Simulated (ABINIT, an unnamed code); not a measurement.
## A GW run on MgF2 (Sellaite) in ABINIT, with inputs changed

Aim: change inputs of a GW run on MgF2 (Sellaite) and see what moves.

Method: PBEsol and many-body steps on it, plane waves, in ABINIT 10.8.3.

## Step 1: Set-up

Symmetry: P4_2/mnm, No. 136, tetragonal system. Conventional cell: a = 4.625 Å, b = 4.625 Å, c = 3.052 Å, α = 90.00°, β = 90.00°, γ = 90.00°. Nearest to Mg lie 6 F at 1.98 to 2.00 Å. F has 3 Mg at 1.98 to 2.00 Å nearest. Farther neighbours and most contacts between anions are not listed.

The cell and positions come from the Crystallography Open Database and are kept as given unless a step says otherwise.

## Step 2: Screening, 2×2×4 mesh, 67 bands, screening to 114.3 eV

This step: ABINIT 10.8.3; RPA screening on PBEsol, plane waves, norm-conserving pseudopotentials.

The RPA dielectric matrix is built and inverted for each q.

Input file run.abi:

```
acell 3*1.0 Angstrom
rprim 
  4.625000000000 0.000000000000 0.000000000000
  0.000000000000 4.625000000000 0.000000000000
  0.000000000000 0.000000000000 3.052000000000
ntypat 2
znucl 12 9
natom 6
typat 1 1 2 2 2 2
xred 
  0.000000000000 0.000000000000 0.000000000000
  0.500000000000 0.500000000000 0.500000000000
  0.303000000000 0.303000000000 0.000000000000
  0.197000000000 0.803000000000 0.500000000000
  0.697000000000 0.697000000000 0.000000000000
  0.803000000000 0.197000000000 0.500000000000
pp_dirpath "pseudos"
pseudos "Mg.upf, F.upf"
ecut 38
ngkpt 2 2 4
nshiftk 1
shiftk 0 0 0
kptopt 1
chksymbreak 0
istwfk *1
occopt 1
irdwfk 1
optdriver 3
nband 67
ecuteps 4.2
inclvkb 2
awtr 1
symchi 1
indata_prefix "in"
outdata_prefix "out"
tmpdata_prefix "tmp"
```

Launch:

```console
$ OMP_NUM_THREADS=1 mpirun -n 4 abinit run.abi > log
```

What it wrote:

```text
.Version 10.8.3 of ABINIT. v10.8.2 released Aug 2026.

 Symmetries : space group P4_2/m n m (#136); Bravais tP (primitive tetrag.)
[... echo of the input left out ...]
== DATASET  1 ==================================================================
-   mpi_nproc: 4, omp_nthreads: 1 (-1 if OMP is not activated)

--- !DatasetInfo
iteration_state: {dtset: 1, }
dimensions: {natom: 6, nkpt: 9, mband: 67, nsppol: 1, nspinor: 1, nspden: 1, mpw: 4960, }
cutoff_energies: {ecut:  38.0, pawecutdg:  -1.0, }
electrons: {nelect:   4.80000000E+01, charge:   0.00000000E+00, occopt:   1.00000000E+00, tsmear:   1.00000000E-02, }

 SCREENING: Calculation of the susceptibility and dielectric matrices

 Based on a program developped by R.W. Godby, V. Olevano, G. Onida, and L. Reining.
 Incorporated in ABINIT by V. Olevano, G.-M. Rignanese, and M. Torrent.
.Using double precision arithmetic ; gwpc =  8

[... cell and pseudopotentials left out ...]
--------------------------------------------------------------------------------

 ==== K-mesh for the wavefunctions ====
 Number of points in the irreducible wedge :     9
[... list of points left out ...]
 Together with 16 symmetry operations and time-reversal symmetry
 yields    16 points in the full Brillouin Zone.

 ==== Q-mesh for the screening function ====
 Number of points in the irreducible wedge :     9
[... list of points left out ...]
 Together with 16 symmetry operations and time-reversal symmetry
 yields    16 points in the full Brillouin Zone.

 setmesh: FFT mesh size selected  =    36x   36x   24
          total number of points  =        31104

 vcoul_init : cutoff-mode = AUXILIARY_FUNCTION
 q-points for optical limit:   1
     1)      0.000010    0.000020    0.000030

- screening: taking advantage of time-reversal symmetry
- Maximum band index for partially occupied states nbvw = 24
- Remaining bands to be divided among processors   nbcw = 43
- Number of bands treated by each node ~10

 Number of electrons calculated from density =   48.0000; Expected =   48.0000
 average of density, n =  0.108952
 r_s =    1.2988
 omega_plasma =   31.8401 [eV]

 calculating chi0 at frequencies [eV] :
  1    0.000000E+00    0.000000E+00
  2    0.000000E+00    3.184006E+01

--------------------------------------------------------------------------------
  q-point number  1        q = ( 0.000000, 0.000000, 0.000000) [r.l.u.]
--------------------------------------------------------------------------------
[... chi0 elements left out ...]
 For q-point:  0.000010 0.000020 0.000030
  dielectric constant =   1.9492
  dielectric constant without local fields =   2.0268

  Average fulfillment of the sum rule on Im[epsilon] for q-point    1 :     27.93  [%]
[... wings left out ...]
  q-point number  2        q = ( 0.500000, 0.000000, 0.000000) [r.l.u.]
--------------------------------------------------------------------------------
[... chi0 elements left out ...]
  Average fulfillment of the sum rule on Im[epsilon] for q-point    2 :     35.57  [%]

 [... 7 further q-points ...]
```

It took 37 s on 4 MPI ranks of Arm Neoverse N1, shared host; peak memory 1.1 GiB; 2.4 min of CPU time.

Numbers from this step:

- ε∞ with local fields, on this mesh, along the program's q direction: 1.949
- the same without local fields: 2.027
- plasma frequency: 31.84 eV
- plane waves in the screening matrix: 181

Local fields lower ε∞ by 4 %. On a Γ-centred mesh this coarse the value itself is usually too large, while a short band sum pulls it down.

## Step 3: Base

The self-energy is evaluated for the states that the input lists, and the levels follow from it, in one-shot runs by the linearised quasiparticle equation.

This step: G0W0 on PBEsol, plane waves, norm-conserving pseudopotentials.

Changes to run.abi since step 2:

```diff
@@ -27,8 +27,15 @@
 irdwfk 1
-optdriver 3
+optdriver 4
 nband 67
+gwcalctyp 0
+ecutsigx 38
+symsigma 1
+nkptgw 1
+kptgw 
+  0.0000000000 0.0000000000 0.0000000000
+bdgw 
+  22 27
 ecuteps 4.2
-inclvkb 2
-awtr 1
-symchi 1
+irdscr 1
+ppmodel 1
 indata_prefix "in"
```

What it wrote:

```text
.Version 10.8.3 of ABINIT. v10.8.2 released Aug 2026.

 Symmetries : space group P4_2/m n m (#136); Bravais tP (primitive tetrag.)
[... echo of the input left out ...]
== DATASET  1 ==================================================================
-   mpi_nproc: 4, omp_nthreads: 1 (-1 if OMP is not activated)

--- !DatasetInfo
iteration_state: {dtset: 1, }
dimensions: {natom: 6, nkpt: 9, mband: 67, nsppol: 1, nspinor: 1, nspden: 1, mpw: 4960, }
cutoff_energies: {ecut:  38.0, pawecutdg:  -1.0, }
electrons: {nelect:   4.80000000E+01, charge:   0.00000000E+00, occopt:   1.00000000E+00, tsmear:   1.00000000E-02, }

 SIGMA: Calculation of the GW corrections

 Based on a program developped by R.W. Godby, V. Olevano, G. Onida, and L. Reining.
 Incorporated in ABINIT by V. Olevano, G.-M. Rignanese, and M. Torrent.
.Using double precision arithmetic ; gwpc =  8

[... cell and pseudopotentials left out ...]
--------------------------------------------------------------------------------

 ==== K-mesh for the wavefunctions ====
 Number of points in the irreducible wedge :     9
[... list of points left out ...]
 Together with 16 symmetry operations and time-reversal symmetry
 yields    16 points in the full Brillouin Zone.

 ==== Q-mesh for screening function ====
 Number of points in the irreducible wedge :     9
[... list of points left out ...]
 Together with 16 symmetry operations and time-reversal symmetry
 yields    16 points in the full Brillouin Zone.

 vcoul_init : cutoff-mode = AUXILIARY_FUNCTION
 q-points for optical limit:   1
     1)      0.000010    0.000020    0.000030
 setmesh: FFT mesh size selected  =    50x   50x   36
          total number of points  =        90000

 Number of electrons calculated from density =   48.0000; Expected =   48.0000
 average of density, n =  0.108952
 r_s =    1.2988
 omega_plasma =   31.8401 [eV]

 === KS Band Gaps ===
  >>>> For spin  1
   Minimum direct gap =   6.9702 [eV], located at k-point      :   0.0000  0.0000  0.0000
   Fundamental gap    =   6.9702 [eV], Top of valence bands at :   0.0000  0.0000  0.0000
                                       Bottom of conduction at :   0.0000  0.0000  0.0000
 SIGMA fundamental parameters:
 PLASMON POLE MODEL  1
 number of plane-waves for SigmaX                 4905
 number of plane-waves for SigmaC and W            181
 number of plane-waves for wavefunctions          4905
 number of bands                                    67
 number of independent spin polarizations            1
 number of spinorial components                      1
 number of k-points in IBZ                           9
 number of q-points in IBZ                           9
 number of symmetry operations                      16
 number of k-points in BZ                           16
 number of q-points in BZ                           16
 number of frequencies for dSigma/dE                 9
 frequency step for dSigma/dE [eV]                0.25
 number of omega for Sigma on real axis              0
 max omega for Sigma on real axis  [eV]           0.00
 zcut for avoiding poles [eV]                     0.10

 EPSILON^-1 parameters (SCR file):
 dimension of the eps^-1 matrix on file            181
 dimension of the eps^-1 matrix used               181
 number of plane-waves for wavefunctions          4905
 number of bands                                    67
 number of q-points in IBZ                           9
 number of frequencies                               2
 number of real frequencies                          1
 number of imag frequencies                          1

 matrix elements of self-energy operator (all in [eV])

 Perturbative Calculation

--- !SelfEnergy_ee
iteration_state: {dtset: 1, }
kpoint     : [   0.000,    0.000,    0.000, ]
spin       : 1
KS_gap     :    6.970
QP_gap     :   11.370
Delta_QP_KS:    4.400
data: !SigmaeeData |
     Band     E0 <VxcDFT>   SigX SigC(E0)      Z dSigC/dE  Sig(E)    E-E0       E
       22  -0.351 -22.895 -30.677   4.927   0.834  -0.199 -25.275  -2.380  -2.731
       23  -0.351 -22.895 -30.677   4.927   0.834  -0.199 -25.275  -2.380  -2.731
       24  -0.021 -22.939 -30.833   5.026   0.833  -0.201 -25.326  -2.387  -2.408
       25   6.950 -11.307  -6.574  -2.497   0.900  -0.111  -9.294   2.013   8.962
       26  12.066 -10.490  -5.054  -2.735   0.899  -0.112  -8.062   2.428  14.494
       27  12.066 -10.490  -5.054  -2.735   0.899  -0.112  -8.062   2.428  14.494

== END DATASET(S) ==============================================================
================================================================================

 -outvars: echo values of variables after computation  --------
           etotal      0.0000000000E+00
            nband          67
             nkpt           9
          spgroup         136
 [... the other variables as echoed above ...]

 Calculation completed.
```

It took 6.7 s on 4 MPI ranks; peak memory 0.81 GiB.

This step gave:

```yaml
g0w0_gap_on_the_points_computed: 11.37 eV
starting_gap_on_the_mesh: 6.970 eV
k_of_the_valence_top: 0, 0, 0
k_of_the_conduction_bottom: 0, 0, 0
z_at_the_valence_top: 0.833
z_at_the_conduction_bottom: 0.9
least_direct_g0w0_gap_on_the_computed_points: 11.37 eV
```

The gap on the mesh goes from 6.97 eV to 11.37 eV, a correction of +4.40 eV.

## Step 4: No symmetry in the self-energy

Changes to run.abi since step 3:

```diff
@@ -31,3 +31,3 @@
 ecutsigx 38
-symsigma 1
+symsigma 0
 nkptgw 1
```

What it wrote:

```text
.Version 10.8.3 of ABINIT. v10.8.2 released Aug 2026.

 Symmetries : space group P4_2/m n m (#136); Bravais tP (primitive tetrag.)
[... echo of the input left out ...]
== DATASET  1 ==================================================================
-   mpi_nproc: 4, omp_nthreads: 1 (-1 if OMP is not activated)

--- !DatasetInfo
iteration_state: {dtset: 1, }
dimensions: {natom: 6, nkpt: 9, mband: 67, nsppol: 1, nspinor: 1, nspden: 1, mpw: 4960, }
cutoff_energies: {ecut:  38.0, pawecutdg:  -1.0, }
electrons: {nelect:   4.80000000E+01, charge:   0.00000000E+00, occopt:   1.00000000E+00, tsmear:   1.00000000E-02, }

 SIGMA: Calculation of the GW corrections

 Based on a program developped by R.W. Godby, V. Olevano, G. Onida, and L. Reining.
 Incorporated in ABINIT by V. Olevano, G.-M. Rignanese, and M. Torrent.
.Using double precision arithmetic ; gwpc =  8

[... cell and pseudopotentials left out ...]
--------------------------------------------------------------------------------

 ==== K-mesh for the wavefunctions ====
 Number of points in the irreducible wedge :     9
[... list of points left out ...]
 Together with 16 symmetry operations and time-reversal symmetry
 yields    16 points in the full Brillouin Zone.

 ==== Q-mesh for screening function ====
 Number of points in the irreducible wedge :     9
[... list of points left out ...]
 Together with 16 symmetry operations and time-reversal symmetry
 yields    16 points in the full Brillouin Zone.

 vcoul_init : cutoff-mode = AUXILIARY_FUNCTION
 q-points for optical limit:   1
     1)      0.000010    0.000020    0.000030
 setmesh: FFT mesh size selected  =    50x   50x   36
          total number of points  =        90000

 Number of electrons calculated from density =   48.0000; Expected =   48.0000
[...]
number of k-points in BZ                           16
 number of q-points in BZ                           16
 number of frequencies for dSigma/dE                 9
 frequency step for dSigma/dE [eV]                0.25
 number of omega for Sigma on real axis              0
 max omega for Sigma on real axis  [eV]           0.00
 zcut for avoiding poles [eV]                     0.10

 EPSILON^-1 parameters (SCR file):
 dimension of the eps^-1 matrix on file            181
 dimension of the eps^-1 matrix used               181
 number of plane-waves for wavefunctions          4905
 number of bands                                    67
 number of q-points in IBZ                           9
 number of frequencies                               2
 number of real frequencies                          1
 number of imag frequencies                          1

 matrix elements of self-energy operator (all in [eV])

 Perturbative Calculation

--- !SelfEnergy_ee
iteration_state: {dtset: 1, }
kpoint     : [   0.000,    0.000,    0.000, ]
spin       : 1
KS_gap     :    6.970
QP_gap     :   11.370
Delta_QP_KS:    4.400
data: !SigmaeeData |
     Band     E0 <VxcDFT>   SigX SigC(E0)      Z dSigC/dE  Sig(E)    E-E0       E
       22  -0.351 -22.895 -30.677   4.926   0.834  -0.199 -25.276  -2.381  -2.732
       23  -0.351 -22.895 -30.677   4.929   0.834  -0.199 -25.274  -2.379  -2.730
       24  -0.021 -22.939 -30.833   5.026   0.833  -0.201 -25.326  -2.387  -2.408
       25   6.950 -11.307  -6.574  -2.497   0.900  -0.111  -9.294   2.013   8.962
       26  12.066 -10.490  -5.054  -2.735   0.899  -0.112  -8.062   2.429  14.494
       27  12.066 -10.490  -5.054  -2.735   0.899  -0.112  -8.062   2.428  14.494

== END DATASET(S) ==============================================================
================================================================================

 -outvars: echo values of variables after computation  --------
           etotal      0.0000000000E+00
            nband          67
             nkpt           9
          spgroup         136
 [... the other variables as echoed above ...]

 Calculation completed.
```

Wall time 9.5 s (4 MPI ranks); peak memory 0.81 GiB.

Numbers from this step:

```
G0W0 gap on the points computed              : 11.37 eV
starting gap on the mesh                     : 6.970 eV
k of the valence top                         : 0, 0, 0
k of the conduction bottom                   : 0, 0, 0
Z at the valence top                         : 0.833
Z at the conduction bottom                   : 0.9
least direct G0W0 gap on the computed points : 11.37 eV
```

Against G0W0 in ABINIT (2×2×4 mesh, 67 bands, screening to 114.3 eV, Godby-Needs plasmon pole), the gap moves by +0.000 eV.

## Step 5: Exchange cutoff of one hartree

Changes to run.abi since step 4:

```diff
@@ -30,4 +30,4 @@
 gwcalctyp 0
-ecutsigx 38
-symsigma 0
+ecutsigx 1
+symsigma 1
 nkptgw 1
```

What it wrote:

```text
.Version 10.8.3 of ABINIT. v10.8.2 released Aug 2026.

 Symmetries : space group P4_2/m n m (#136); Bravais tP (primitive tetrag.)
[... echo of the input left out ...]
== DATASET  1 ==================================================================
-   mpi_nproc: 4, omp_nthreads: 1 (-1 if OMP is not activated)

--- !DatasetInfo
iteration_state: {dtset: 1, }
dimensions: {natom: 6, nkpt: 9, mband: 67, nsppol: 1, nspinor: 1, nspden: 1, mpw: 4960, }
cutoff_energies: {ecut:  38.0, pawecutdg:  -1.0, }
electrons: {nelect:   4.80000000E+01, charge:   0.00000000E+00, occopt:   1.00000000E+00, tsmear:   1.00000000E-02, }

 SIGMA: Calculation of the GW corrections

 Based on a program developped by R.W. Godby, V. Olevano, G. Onida, and L. Reining.
 Incorporated in ABINIT by V. Olevano, G.-M. Rignanese, and M. Torrent.
.Using double precision arithmetic ; gwpc =  8

[... cell and pseudopotentials left out ...]
--------------------------------------------------------------------------------

 ==== K-mesh for the wavefunctions ====
 Number of points in the irreducible wedge :     9
[... list of points left out ...]
 Together with 16 symmetry operations and time-reversal symmetry
 yields    16 points in the full Brillouin Zone.

 ==== Q-mesh for screening function ====
 Number of points in the irreducible wedge :     9
[... list of points left out ...]
 Together with 16 symmetry operations and time-reversal symmetry
 yields    16 points in the full Brillouin Zone.

 vcoul_init : cutoff-mode = AUXILIARY_FUNCTION
 q-points for optical limit:   1
     1)      0.000010    0.000020    0.000030
 setmesh: FFT mesh size selected  =    30x   30x   20
          total number of points  =        18000

 Number of electrons calculated from density =   48.0000; Expected =   48.0000
[...]
number of k-points in BZ                           16
 number of q-points in BZ                           16
 number of frequencies for dSigma/dE                 9
 frequency step for dSigma/dE [eV]                0.25
 number of omega for Sigma on real axis              0
 max omega for Sigma on real axis  [eV]           0.00
 zcut for avoiding poles [eV]                     0.10

 EPSILON^-1 parameters (SCR file):
 dimension of the eps^-1 matrix on file            181
 dimension of the eps^-1 matrix used                19
 number of plane-waves for wavefunctions          4905
 number of bands                                    67
 number of q-points in IBZ                           9
 number of frequencies                               2
 number of real frequencies                          1
 number of imag frequencies                          1

 matrix elements of self-energy operator (all in [eV])

 Perturbative Calculation

--- !SelfEnergy_ee
iteration_state: {dtset: 1, }
kpoint     : [   0.000,    0.000,    0.000, ]
spin       : 1
KS_gap     :    6.970
QP_gap     :    5.531
Delta_QP_KS:   -1.439
data: !SigmaeeData |
     Band     E0 <VxcDFT>   SigX SigC(E0)      Z dSigC/dE  Sig(E)    E-E0       E
       22  -0.351 -22.895 -17.457   2.915   0.896  -0.116 -15.411   7.484   7.133
       23  -0.351 -22.895 -17.457   2.915   0.896  -0.116 -15.411   7.484   7.133
       24  -0.021 -22.939 -17.546   2.937   0.896  -0.116 -15.477   7.462   7.441
       25   6.950 -11.307  -2.071  -2.618   0.910  -0.099  -5.284   6.023  12.973
       26  12.066 -10.490  -1.746  -2.753   0.907  -0.102  -5.056   5.434  17.500
       27  12.066 -10.490  -1.746  -2.753   0.907  -0.102  -5.056   5.434  17.500

== END DATASET(S) ==============================================================
================================================================================

 -outvars: echo values of variables after computation  --------
           etotal      0.0000000000E+00
            nband          67
             nkpt           9
          spgroup         136
 [... the other variables as echoed above ...]

 Calculation completed.
```

Wall time 3.4 s (4 MPI ranks); peak memory 0.63 GiB; 13 s of CPU time.

The run ended normally, though the input holds a fault or crude settings.

The fault put into this input: exchange cutoff of one hartree. It printed a gap of 5.53 eV, an artefact of the input.

## Step 6: Side by side

Times are wall times on 4 MPI ranks of Arm Neoverse N1, shared host, good to a factor of about two. A run's time includes the screening step that it read.

```
                           run   mesh  bands  screening cutoff (eV)  DFT gap (eV)  gap on the mesh (eV)  direct (eV)  ε∞ used  time
                          base  2×2×4     67                  114.3         6.970                11.370       11.370     1.95  43 s
no symmetry in the self-energy  2×2×4     67                  114.3         6.970                11.370       11.370     1.95  46 s
```

## Step 7: Results

```yaml
base: 11.370 eV
no_symmetry_in_the_self_energy: 11.370 eV
known_limits: not at the basis limit; coarse k mesh
```

No symmetry in the self-energy: no change against base (keys changed: symsigma). Bands and cutoff are finite, so the gap is not at the basis limit. The miss can reach some tenths of an eV and take either sign; the mesh is an error of its own. In the G0W0 runs levels were corrected at 1 k point alone, so a gap called «on the mesh» is the least over those, and an edge elsewhere would be missed. The 2×2×4 mesh is coarse for this cell, which bears on the long-range parts of exchange and screening.

[Paths, hosts, dates, memory and timing lines, banners, echoed tables and standing remarks are left out of the program output.]

[Logs are printed without paths, hosts, clocks, repeated set-up lines and the standing remarks that a program may print on its own settings, such as how far it seeks lower states.]

[Runs of the session that timed out or met a known fault of the program may be left out.]

[Hosts, paths, dates, database ids (printed as entryN), source tags and the programs' standing remarks are cut or masked in the printed files.]

[G0W0 gaps are taken among the corrected bands and points alone; a level outside them can change the order at an edge.]

[Where the unnamed code stands beside ABINIT at settings called matched, ABINIT's density can come from a denser mesh and the files from another edition; pairs whose starting gaps differed by over 0.03 eV were left out, so agreement reads better than it is.]
